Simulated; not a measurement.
**Straining SiO2 (Cristobalite): density functionals against G0W0**

Wanted: gap changes of SiO2 (Cristobalite) under several strains (per length; ions relaxed at each).

Main program and level: unnamed code; a semilocal functional, HSE06 and G0W0, plane waves, PAW.

Report form: the programs' logs are mostly left out.

The database entry behind the starting cell lists a temperature of 340 K, so it need not match the best structure at ambient conditions.

## Step 1: The starting structure

It takes space group P4_12_12 (No. 92, tetragonal). Conventional cell: a = 4.982 Å, b = 4.982 Å, c = 6.963 Å, α = 90.00°, β = 90.00°, γ = 90.00°. Si has 4 O at 1.60 to 1.61 Å nearest. Nearest to O lie 2 Si at 1.60 to 1.61 Å. Farther neighbours and most contacts between anions are not listed.

The start is a cell from the Crystallography Open Database.

## Step 2: Unstrained: relaxing the ions

Gaps follow bond lengths, so the structure is brought to rest first.

This step: DFT, PBE, plane waves, PAW; PAW set soft_1.

input.yaml

```yaml
crystal:
  lattice:
    - [4.982, 0.0, 0.0]
    - [0.0, 4.982, 0.0]
    - [0.0, 0.0, 6.963]
  atoms:
    - { symbol: Si, position: [0.29897, 0.29897, 0.0] }
    - { symbol: Si, position: [0.20103, 0.79897, 0.25] }
    - { symbol: Si, position: [0.70103, 0.70103, 0.5] }
    - { symbol: Si, position: [0.79897, 0.20103, 0.75] }
    - { symbol: O, position: [0.23989, 0.10347, 0.17813] }
    - { symbol: O, position: [0.39653, 0.73989, 0.42813] }
    - { symbol: O, position: [0.76011, 0.89653, 0.67813] }
    - { symbol: O, position: [0.60347, 0.26011, 0.92813] }
    - { symbol: O, position: [0.73989, 0.39653, 0.57187] }
    - { symbol: O, position: [0.89653, 0.76011, 0.32187] }
    - { symbol: O, position: [0.26011, 0.60347, 0.07187] }
    - { symbol: O, position: [0.10347, 0.23989, 0.82187] }
kpoints:
  mp_grid: { grid: [4, 4, 4] }
hamiltonian:
  xc: pbe
  pseudopotentials: { kind: paw, paw: { folder: soft_1 } }
scf:
  occupations: { method: fermi_dirac, width: 0.02 }
relax:
  f_tol: 0.01
output:
  write_density: true
  write_potential: true
  elf: true
  volumetric_format: npy
```

The run is started by

```bash
dft run input.yaml --threads 2 --pin off --max-ram 73728MiB --backend cuda --events-out ev --progress --plain --runs-dir out --devices 1 --max-vram 13GiB
```

Run time: 20 s. Hardware: 1 × NVIDIA H100 80GB HBM3 (shared by 6 runs) with 2 threads of AMD EPYC 7R13 (Zen 3), shared host; peak memory 1 GiB.

Step by step:

```tsv
step	energy less that of the first step (eV)	largest force component (eV/Å)
1	0.0000	0.3967
2	-0.0409	0.3207
3	-0.0966	0.1427
4	-0.0997	0.0337
5	-0.1003	0.0046
```

Forces are held to the 8 operations that the run works with; a distortion that breaks them can't arise in this run.

The atoms that moved most (Å):

```tsv
atom	dx	dy	dz	length
O12	0.053	-0.013	-0.040	0.068
O8	0.053	0.013	0.040	0.068
O7	0.013	-0.053	0.040	0.068
O10	-0.053	0.013	-0.040	0.068
O6	-0.053	-0.013	0.040	0.068
O11	0.013	0.053	-0.040	0.068
O9	-0.013	-0.053	-0.040	0.068
O5	-0.013	0.053	0.040	0.068
```

## Step 3: Unstrained: PBE

input.yaml

```yaml
crystal:
  lattice:
    - [4.982, 0.0, 0.0]
    - [0.0, 4.982, 0.0]
    - [0.0, 0.0, 6.963]
  atoms:
    - { symbol: Si, position: [0.3039760344, 0.3039760344, 0.0] }
    - { symbol: Si, position: [0.1960239656, 0.8039760344, 0.25] }
    - { symbol: Si, position: [0.6960239656, 0.6960239656, 0.5] }
    - { symbol: Si, position: [0.8039760344, 0.1960239656, 0.75] }
    - { symbol: O, position: [0.2372790677, 0.1141289987, 0.1838165705] }
    - { symbol: O, position: [0.3858710013, 0.7372790677, 0.4338165705] }
    - { symbol: O, position: [0.7627209323, 0.8858710013, 0.6838165705] }
    - { symbol: O, position: [0.6141289987, 0.2627209323, 0.9338165705] }
    - { symbol: O, position: [0.7372790677, 0.3858710013, 0.5661834295] }
    - { symbol: O, position: [0.8858710013, 0.7627209323, 0.3161834295] }
    - { symbol: O, position: [0.2627209323, 0.6141289987, 0.0661834295] }
    - { symbol: O, position: [0.1141289987, 0.2372790677, 0.8161834295] }
kpoints:
  mp_grid: { grid: [6, 6, 4] }
  band_path:
    path:
      - [0.0, 0.0, 0.0]
      - [0.0, 0.5, 0.0]
      - [0.5, 0.5, 0.0]
      - [0.0, 0.0, 0.5]
      - [0.0, 0.5, 0.5]
      - [0.5, 0.5, 0.5]
    npoints: 1
hamiltonian:
  xc: pbe
  pseudopotentials: { kind: paw, paw: { folder: soft_1 } }
scf:
  occupations: { method: fermi_dirac, width: 0.02 }
  n_extra_bands: 8
output:
  eigenvalues: true
  forces: true
  stress: true
```

Wall time 8 s (1 × NVIDIA H100 80GB HBM3 (shared by 6 runs) with 2 threads); peak memory 0.95 GiB; 6.5 s of CPU time.

This step gave:

- pressure: 1.049 GPa
- gap: 5.613 eV
- valence top at: Γ
- conduction bottom at: Γ
- least direct gap: 5.613 eV

The gap is direct, at Γ.

## Step 4: Unstrained: G0W0

Now the one-shot GW correction: screening in the RPA, then the self-energy of the levels asked for. This step takes PAW set soft_1 files.

This step: G0W0 on PBE, plane waves, PAW; PAW set soft_1.

input.yaml, the sections that differ from step 3:

```yaml
kpoints:
  mp_grid: { grid: [4, 4, 2] }
scf:
  occupations: { method: fixed }
gw:
  n_empty_bands: 650
  ecut_chi: 140
  qp_bands: [v4, c4]
  qp_kpoints: band_edges
  screening: { model: contour_deformation }
# crystal, hamiltonian: as in step 3
# output: removed
```

The job ended after 35 s (1 × NVIDIA H100 80GB HBM3 (shared by 6 runs) with 2 threads; peak memory 2.4 GiB; 55 s of CPU time).

Numbers from this step:

- bands summed: 682
- RPA ε∞ on this mesh (eigenvalues): 2.198, 2.205, 2.205
- plane waves in the screening matrix: 657
- q-points in the mesh: 32
- G0W0 gap on the mesh: 8.582 eV
- k of the valence top: 0, 0, 0
- k of the conduction bottom: 0, 0, 0
- starting gap on the mesh: 5.613 eV
- Z at the valence top: 0.8049
- Z at the conduction bottom: 0.8698
- least direct G0W0 gap on the computed points: 8.582 eV

The gap on the mesh goes from 5.61 eV to 8.58 eV, a correction of +2.97 eV. Between the two edge states, bare exchange in place of the xc potential would open the gap by 10.29 eV, and correlation takes back 7.32 eV.

## Step 5: Unstrained: HSE06

HSE06 mixes in a quarter of exact exchange at short range. Exchange couples all pairs of k points, which makes a full band path dear, so levels are read on the mesh and at chosen points.

This step: DFT, HSE06, plane waves, PAW; PAW set soft_1.

Edit input.yaml of step 4 so:

```diff
@@ -20,4 +20,13 @@
   mp_grid: { grid: [4, 4, 2] }
+  band_path:
+    path:
+      - [0.0, 0.0, 0.0]
+      - [0.0, 0.5, 0.0]
+      - [0.5, 0.5, 0.0]
+      - [0.0, 0.0, 0.5]
+      - [0.0, 0.5, 0.5]
+      - [0.5, 0.5, 0.5]
+    npoints: 1
 hamiltonian:
-  xc: pbe
+  xc: hse06
   pseudopotentials: { kind: paw, paw: { folder: soft_1 } }
@@ -25,7 +34,4 @@
   occupations: { method: fixed }
-gw:
-  n_empty_bands: 650
-  ecut_chi: 140
-  qp_bands: [v4, c4]
-  qp_kpoints: band_edges
-  screening: { model: contour_deformation }
+  n_extra_bands: 8
+output:
+  eigenvalues: true
```

Run time: 25 s. Hardware: 1 × NVIDIA H100 80GB HBM3 (shared by 6 runs) with 2 threads; peak memory 1.3 GiB; 34 s of CPU time.

This step gave:

```yaml
gap: 7.412 eV
valence_top_at: Γ
conduction_bottom_at: Γ
least_direct_gap: 7.412 eV
exact_exchange_fraction: 0.25
```

The gap stands +1.80 eV against PBE.

## Step 6: Hydrostatic +4.0 %: relaxing the ions

This step: DFT, PBE, plane waves, PAW; PAW set soft_1.

The cell differs from the one that the last finished run ended in (a 4.982 → 5.181 Å, b 4.982 → 5.181 Å, c 6.963 → 7.242 Å).

Edit input.yaml of step 5 so:

```diff
@@ -2,5 +2,5 @@
   lattice:
-    - [4.982, 0.0, 0.0]
-    - [0.0, 4.982, 0.0]
-    - [0.0, 0.0, 6.963]
+    - [5.18128, 0.0, 0.0]
+    - [0.0, 5.18128, 0.0]
+    - [0.0, 0.0, 7.24152]
   atoms:
@@ -19,19 +19,14 @@
 kpoints:
-  mp_grid: { grid: [4, 4, 2] }
-  band_path:
-    path:
-      - [0.0, 0.0, 0.0]
-      - [0.0, 0.5, 0.0]
-      - [0.5, 0.5, 0.0]
-      - [0.0, 0.0, 0.5]
-      - [0.0, 0.5, 0.5]
-      - [0.5, 0.5, 0.5]
-    npoints: 1
+  mp_grid: { grid: [4, 4, 4] }
 hamiltonian:
-  xc: hse06
+  xc: pbe
   pseudopotentials: { kind: paw, paw: { folder: soft_1 } }
 scf:
-  occupations: { method: fixed }
-  n_extra_bands: 8
+  occupations: { method: fermi_dirac, width: 0.02 }
+relax:
+  f_tol: 0.01
 output:
-  eigenvalues: true
+  write_density: true
+  write_potential: true
+  elf: true
+  volumetric_format: npy
```

Elapsed: 28 s, on 1 × NVIDIA H100 80GB HBM3 (shared by 6 runs) with 2 threads; peak memory 1 GiB.

The steps of the relaxation:

```tsv
step	energy less that of the first step (eV)	largest force component (eV/Å)
1	0.0000	0.7993
2	-0.4736	0.7431
3	-0.8707	0.7052
4	-0.9010	0.7097
5	-1.0113	0.0139
6	-1.0113	0.0139
7	-1.0112	0.0162
8	-1.0114	0.0001
```

Relaxation step 7 was tried and not accepted.

The run keeps the 8 symmetry operations that it works with, so distortions that break them were not tested.

The atoms that moved most (Å):

```tsv
atom	dx	dy	dz	length
O12	-0.227	0.039	0.153	0.277
O7	-0.039	0.227	-0.153	0.277
O8	-0.227	-0.039	-0.153	0.277
O5	0.039	-0.227	-0.153	0.277
O10	0.227	-0.039	0.153	0.277
O6	0.227	0.039	-0.153	0.277
O11	-0.039	-0.227	0.153	0.277
O9	0.039	0.227	0.153	0.277
```

## Step 7: Hydrostatic +4.0 %: PBE

input.yaml

```yaml
crystal:
  lattice:
    - [5.18128, 0.0, 0.0]
    - [0.0, 5.18128, 0.0]
    - [0.0, 0.0, 7.24152]
  atoms:
    - { symbol: Si, position: [0.2826184697, 0.2826184697, 0.0] }
    - { symbol: Si, position: [0.2173815303, 0.7826184697, 0.25] }
    - { symbol: Si, position: [0.7173815303, 0.7173815303, 0.5] }
    - { symbol: Si, position: [0.7826184697, 0.2173815303, 0.75] }
    - { symbol: O, position: [0.2448818771, 0.0702339128, 0.1627234141] }
    - { symbol: O, position: [0.4297660872, 0.7448818771, 0.4127234141] }
    - { symbol: O, position: [0.7551181229, 0.9297660872, 0.6627234141] }
    - { symbol: O, position: [0.5702339128, 0.2551181229, 0.9127234141] }
    - { symbol: O, position: [0.7448818771, 0.4297660872, 0.5872765859] }
    - { symbol: O, position: [0.9297660872, 0.7551181229, 0.3372765859] }
    - { symbol: O, position: [0.2551181229, 0.5702339128, 0.0872765859] }
    - { symbol: O, position: [0.0702339128, 0.2448818771, 0.8372765859] }
kpoints:
  mp_grid: { grid: [6, 6, 4] }
  band_path:
    path:
      - [0.0, 0.0, 0.0]
      - [0.0, 0.5, 0.0]
      - [0.5, 0.5, 0.0]
      - [0.0, 0.0, 0.5]
      - [0.0, 0.5, 0.5]
      - [0.5, 0.5, 0.5]
    npoints: 1
hamiltonian:
  xc: pbe
  pseudopotentials: { kind: paw, paw: { folder: soft_1 } }
scf:
  occupations: { method: fermi_dirac, width: 0.02 }
  n_extra_bands: 8
output:
  eigenvalues: true
  forces: true
  stress: true
```

Run time: 14 s. Hardware: 1 × NVIDIA H100 80GB HBM3 (shared by 6 runs) with 2 threads; peak memory 0.94 GiB.

Numbers from this step:

* pressure: -0.8835 GPa
* gap: 5.422 eV
* valence top at: Γ
* conduction bottom at: Γ
* least direct gap: 5.422 eV

The gap is direct, at Γ.

## Step 8: Hydrostatic +4.0 %: G0W0

This step: G0W0 on PBE, plane waves, PAW; PAW set soft_1.

Edit input.yaml of step 7 so:

```diff
@@ -19,12 +19,3 @@
 kpoints:
-  mp_grid: { grid: [6, 6, 4] }
-  band_path:
-    path:
-      - [0.0, 0.0, 0.0]
-      - [0.0, 0.5, 0.0]
-      - [0.5, 0.5, 0.0]
-      - [0.0, 0.0, 0.5]
-      - [0.0, 0.5, 0.5]
-      - [0.5, 0.5, 0.5]
-    npoints: 1
+  mp_grid: { grid: [4, 4, 2] }
 hamiltonian:
@@ -33,7 +24,8 @@
 scf:
-  occupations: { method: fermi_dirac, width: 0.02 }
-  n_extra_bands: 8
-output:
-  eigenvalues: true
-  forces: true
-  stress: true
+  occupations: { method: fixed }
+gw:
+  n_empty_bands: 650
+  ecut_chi: 140
+  qp_bands: [v4, c4]
+  qp_kpoints: band_edges
+  screening: { model: contour_deformation }
```

Run time: 49 s. Hardware: 1 × NVIDIA H100 80GB HBM3 (shared by 6 runs) with 2 threads; peak memory 2.7 GiB.

Numbers from this step:

```yaml
bands_summed: 682
rpa_eps_infinity_on_this_mesh_eigenvalues: 2.071, 2.079, 2.079
plane_waves_in_the_screening_matrix: 697
g0w0_gap_on_the_mesh: 8.397 eV
k_of_the_valence_top: 0, 0, 0
k_of_the_conduction_bottom: 0, 0, 0
starting_gap_on_the_mesh: 5.422 eV
least_direct_g0w0_gap_on_the_computed_points: 8.397 eV
```

The gap on the mesh goes from 5.42 eV to 8.40 eV, a correction of +2.98 eV. Between the two edge states, bare exchange in place of the xc potential would open the gap by 10.02 eV, and correlation takes back 7.04 eV.

## Step 9: Hydrostatic +4.0 %: HSE06

This step: DFT, HSE06, plane waves, PAW; PAW set soft_1.

Edit input.yaml of step 8 so:

```diff
@@ -20,4 +20,13 @@
   mp_grid: { grid: [4, 4, 2] }
+  band_path:
+    path:
+      - [0.0, 0.0, 0.0]
+      - [0.0, 0.5, 0.0]
+      - [0.5, 0.5, 0.0]
+      - [0.0, 0.0, 0.5]
+      - [0.0, 0.5, 0.5]
+      - [0.5, 0.5, 0.5]
+    npoints: 1
 hamiltonian:
-  xc: pbe
+  xc: hse06
   pseudopotentials: { kind: paw, paw: { folder: soft_1 } }
@@ -25,7 +34,4 @@
   occupations: { method: fixed }
-gw:
-  n_empty_bands: 650
-  ecut_chi: 140
-  qp_bands: [v4, c4]
-  qp_kpoints: band_edges
-  screening: { model: contour_deformation }
+  n_extra_bands: 8
+output:
+  eigenvalues: true
```

Run time: 28 s. Hardware: 1 × NVIDIA H100 80GB HBM3 (shared by 6 runs) with 2 threads; peak memory 1.4 GiB.

Numbers from this step:

* gap: 7.177 eV
* valence top at: Γ
* conduction bottom at: Γ
* least direct gap: 7.177 eV

The gap stands +1.75 eV against PBE.

## Step 10: Hydrostatic -4.0 %: relaxing the ions

This step: DFT, PBE, plane waves, PAW; PAW set soft_1.

The cell differs from the one that the last finished run ended in (a 5.181 → 4.783 Å, b 5.181 → 4.783 Å, c 7.242 → 6.684 Å).

input.yaml

```yaml
crystal:
  lattice:
    - [4.78272, 0.0, 0.0]
    - [0.0, 4.78272, 0.0]
    - [0.0, 0.0, 6.68448]
  atoms:
    - { symbol: Si, position: [0.3039760344, 0.3039760344, 0.0] }
    - { symbol: Si, position: [0.1960239656, 0.8039760344, 0.25] }
    - { symbol: Si, position: [0.6960239656, 0.6960239656, 0.5] }
    - { symbol: Si, position: [0.8039760344, 0.1960239656, 0.75] }
    - { symbol: O, position: [0.2372790677, 0.1141289987, 0.1838165705] }
    - { symbol: O, position: [0.3858710013, 0.7372790677, 0.4338165705] }
    - { symbol: O, position: [0.7627209323, 0.8858710013, 0.6838165705] }
    - { symbol: O, position: [0.6141289987, 0.2627209323, 0.9338165705] }
    - { symbol: O, position: [0.7372790677, 0.3858710013, 0.5661834295] }
    - { symbol: O, position: [0.8858710013, 0.7627209323, 0.3161834295] }
    - { symbol: O, position: [0.2627209323, 0.6141289987, 0.0661834295] }
    - { symbol: O, position: [0.1141289987, 0.2372790677, 0.8161834295] }
kpoints:
  mp_grid: { grid: [4, 4, 4] }
hamiltonian:
  xc: pbe
  pseudopotentials: { kind: paw, paw: { folder: soft_1 } }
scf:
  occupations: { method: fermi_dirac, width: 0.02 }
relax:
  f_tol: 0.01
```

It took 14 s on 1 × NVIDIA H100 80GB HBM3 (shared by 6 runs) with 2 threads; peak memory 0.98 GiB; 20 s of CPU time.

Step by step:

```tsv
step	energy less that of the first step (eV)	largest force component (eV/Å)
1	0.0000	1.2445
2	-0.5851	1.0463
3	-1.0449	1.1864
4	-1.3007	0.0276
5	-1.3007	0.0276
6	-1.3008	0.0141
7	-1.3009	0.0004
```

Forces are held to the 8 operations that the run works with; a distortion that breaks them can't arise in this run.

The atoms that moved most (Å):

```tsv
atom	dx	dy	dz	length
O11	0.035	0.170	-0.104	0.203
O10	-0.170	0.035	-0.104	0.203
O5	-0.035	0.170	0.104	0.203
O6	-0.170	-0.035	0.104	0.203
O8	0.170	0.035	0.104	0.203
O9	-0.035	-0.170	-0.104	0.203
O7	0.035	-0.170	0.104	0.203
O12	0.170	-0.035	-0.104	0.203
```

## Step 11: Hydrostatic -4.0 %: PBE

input.yaml

```yaml
crystal:
  lattice:
    - [4.78272, 0.0, 0.0]
    - [0.0, 4.78272, 0.0]
    - [0.0, 0.0, 6.68448]
  atoms:
    - { symbol: Si, position: [0.3217518308, 0.3217518308, 0.0] }
    - { symbol: Si, position: [0.1782481692, 0.8217518308, 0.25] }
    - { symbol: Si, position: [0.6782481692, 0.6782481692, 0.5] }
    - { symbol: Si, position: [0.8217518308, 0.1782481692, 0.75] }
    - { symbol: O, position: [0.2298698716, 0.1497557, 0.1994143918] }
    - { symbol: O, position: [0.3502443, 0.7298698716, 0.4494143918] }
    - { symbol: O, position: [0.7701301284, 0.8502443, 0.6994143918] }
    - { symbol: O, position: [0.6497557, 0.2701301284, 0.9494143918] }
    - { symbol: O, position: [0.7298698716, 0.3502443, 0.5505856082] }
    - { symbol: O, position: [0.8502443, 0.7701301284, 0.3005856082] }
    - { symbol: O, position: [0.2701301284, 0.6497557, 0.0505856082] }
    - { symbol: O, position: [0.1497557, 0.2298698716, 0.8005856082] }
kpoints:
  mp_grid: { grid: [6, 6, 4] }
  band_path:
    path:
      - [0.0, 0.0, 0.0]
      - [0.0, 0.5, 0.0]
      - [0.5, 0.5, 0.0]
      - [0.0, 0.0, 0.5]
      - [0.0, 0.5, 0.5]
      - [0.5, 0.5, 0.5]
    npoints: 1
hamiltonian:
  xc: pbe
  pseudopotentials: { kind: paw, paw: { folder: soft_1 } }
scf:
  occupations: { method: fermi_dirac, width: 0.02 }
  n_extra_bands: 8
output:
  eigenvalues: true
  forces: true
  stress: true
  write_density: true
  write_potential: true
  elf: true
  volumetric_format: npy
```

Elapsed: 5.9 s, on 1 × NVIDIA H100 80GB HBM3 (shared by 6 runs) with 2 threads; peak memory 0.98 GiB; 5.5 s of CPU time.

This step gave:

```
pressure             : 4.082 GPa
gap                  : 5.794 eV
valence top at       : Γ
conduction bottom at : Γ
least direct gap     : 5.794 eV
```

The gap is direct, at Γ. The pressure of 4 GPa says that this functional would expand the cell; it is kept.

## Step 12: Hydrostatic -4.0 %: G0W0

This step: G0W0 on PBE, plane waves, PAW; PAW set soft_1.

input.yaml, the sections that differ from step 11:

```yaml
kpoints:
  mp_grid: { grid: [4, 4, 2] }
scf:
  occupations: { method: fixed }
gw:
  n_empty_bands: 650
  ecut_chi: 140
  qp_bands: [v4, c4]
  qp_kpoints: band_edges
  screening: { model: contour_deformation }
# crystal, hamiltonian: as in step 11
# output: removed
```

Elapsed: 24 s, on 1 × NVIDIA H100 80GB HBM3 (shared by 6 runs) with 2 threads; peak memory 2.2 GiB; 33 s of CPU time.

Numbers from this step:

- bands summed: 682
- RPA ε∞ on this mesh (eigenvalues): 2.351, 2.363, 2.363
- plane waves in the screening matrix: 585
- G0W0 gap on the mesh: 8.744 eV
- k of the valence top: 0, 0, 0
- k of the conduction bottom: 0, 0, 0
- starting gap on the mesh: 5.794 eV
- least direct G0W0 gap on the computed points: 8.744 eV

The gap on the mesh goes from 5.79 eV to 8.74 eV, a correction of +2.95 eV. Between the two edge states, bare exchange in place of the xc potential would open the gap by 10.58 eV, and correlation takes back 7.63 eV.

## Step 13: Hydrostatic -4.0 %: HSE06

This step: DFT, HSE06, plane waves, PAW; PAW set soft_1.

Edit input.yaml of step 12 so:

```diff
@@ -20,4 +20,13 @@
   mp_grid: { grid: [4, 4, 2] }
+  band_path:
+    path:
+      - [0.0, 0.0, 0.0]
+      - [0.0, 0.5, 0.0]
+      - [0.5, 0.5, 0.0]
+      - [0.0, 0.0, 0.5]
+      - [0.0, 0.5, 0.5]
+      - [0.5, 0.5, 0.5]
+    npoints: 1
 hamiltonian:
-  xc: pbe
+  xc: hse06
   pseudopotentials: { kind: paw, paw: { folder: soft_1 } }
@@ -25,7 +34,4 @@
   occupations: { method: fixed }
-gw:
-  n_empty_bands: 650
-  ecut_chi: 140
-  qp_bands: [v4, c4]
-  qp_kpoints: band_edges
-  screening: { model: contour_deformation }
+  n_extra_bands: 8
+output:
+  eigenvalues: true
```

It took 29 s on 1 × NVIDIA H100 80GB HBM3 (shared by 6 runs) with 2 threads; peak memory 1.3 GiB.

This step gave:

```
gap                  : 7.642 eV
valence top at       : Γ
conduction bottom at : Γ
least direct gap     : 7.642 eV
```

The gap stands +1.85 eV against PBE.

(Part 1 of 3 ends here.)

[Paths, hosts, dates, memory and timing lines, banners, echoed tables and standing remarks are left out of the program output.]

[Logs are printed without paths, hosts, clocks, repeated set-up lines and the standing remarks that a program may print on its own settings, such as how far it seeks lower states.]

[Runs of the session that timed out or met a known fault of the program may be left out.]

[Cells called generated may have been cut or substituted from an entry of the Crystallography Open Database or the Materials Project.]

[Hosts, paths, dates, database ids (printed as entryN), source tags and the programs' standing remarks are cut or masked in the printed files.]
